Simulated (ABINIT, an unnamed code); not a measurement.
GaN (P6_3mc), treated twice.

The database entry behind the starting cell has ideal inner coordinates that were not refined, so it need not match the best structure at ambient conditions.

```xyz
4
Lattice="3.1900 0.0000 0.0000 -1.5950 2.7626 0.0000 0.0000 0.0000 5.1890" Properties=species:S:1:pos:R:3 pbc="T T T"
Ga    1.5950    0.9209    0.0000
Ga    0.0000    1.8417    2.5945
N     1.5950    0.9209    1.9459
N     0.0000    1.8417    4.5404
```

The cell and positions come from the Crystallography Open Database and are kept as given unless a step says otherwise.

The first (ABINIT, G0W0 on PBE, norm-conserving files, 6×6×4 mesh, 193 bands, screening to 212.2 eV, Godby-Needs plasmon pole) moved the gap on the mesh from 1.92 eV to 2.79 eV.

**Question.** What gap does the second give (unnamed code, G0W0 on PBE, norm-conserving files, 6×6×4 mesh, 193 bands, screening to 212.25 eV, Godby-Needs plasmon pole)?

2.80 eV, that is +0.01 eV from the first. The unnamed code solves the quasiparticle equation, where the first program linearises it; linearised, the unnamed code gives 2.806 eV. The starting gaps are 1.919 eV and 1.919 eV, so the corrections differ by +0.015 eV. No run here separates the causes.

In the G0W0 run levels were corrected at 1 k point alone, so a gap called «on the mesh» is the least over those, and an edge elsewhere would be missed.

The many-body steps are scalar-relativistic: spin-orbit coupling is not in them.

Wall times in the study that this comes from, which may hold more runs than are used here (PBE, GaN, 4 atoms, k-mesh 6×6×4), on shared hosts:

| program | run | cutoff | bands | empty bands | screening cutoff | frequencies | hardware | wall time |
| --- | --- | --- | --- | --- | --- | --- | --- | --- |
| unnamed code | G0W0 | 1224.5 eV | – | 167 | 212.2 eV | plasmon pole | 16 threads of Arm Neoverse V1 | 52 s |

Each time is that of one step. Some steps read the files of earlier runs, which need not all be listed here.

[Paths, hosts, dates, memory and timing lines, banners, echoed tables and standing remarks are left out of the program output.]

[Logs are printed without paths, hosts, clocks, repeated set-up lines and the standing remarks that a program may print on its own settings, such as how far it seeks lower states.]

[Runs of the session that timed out or met a known fault of the program may be left out.]

[Hosts, paths, dates, database ids (printed as entryN), source tags and the programs' standing remarks are cut or masked in the printed files.]

[G0W0 gaps are taken among the corrected bands and points alone; a level outside them can change the order at an edge.]

[Where the unnamed code stands beside ABINIT at settings called matched, ABINIT's density can come from a denser mesh and the files from another edition; pairs whose starting gaps differed by over 0.03 eV were left out, so agreement reads better than it is.]
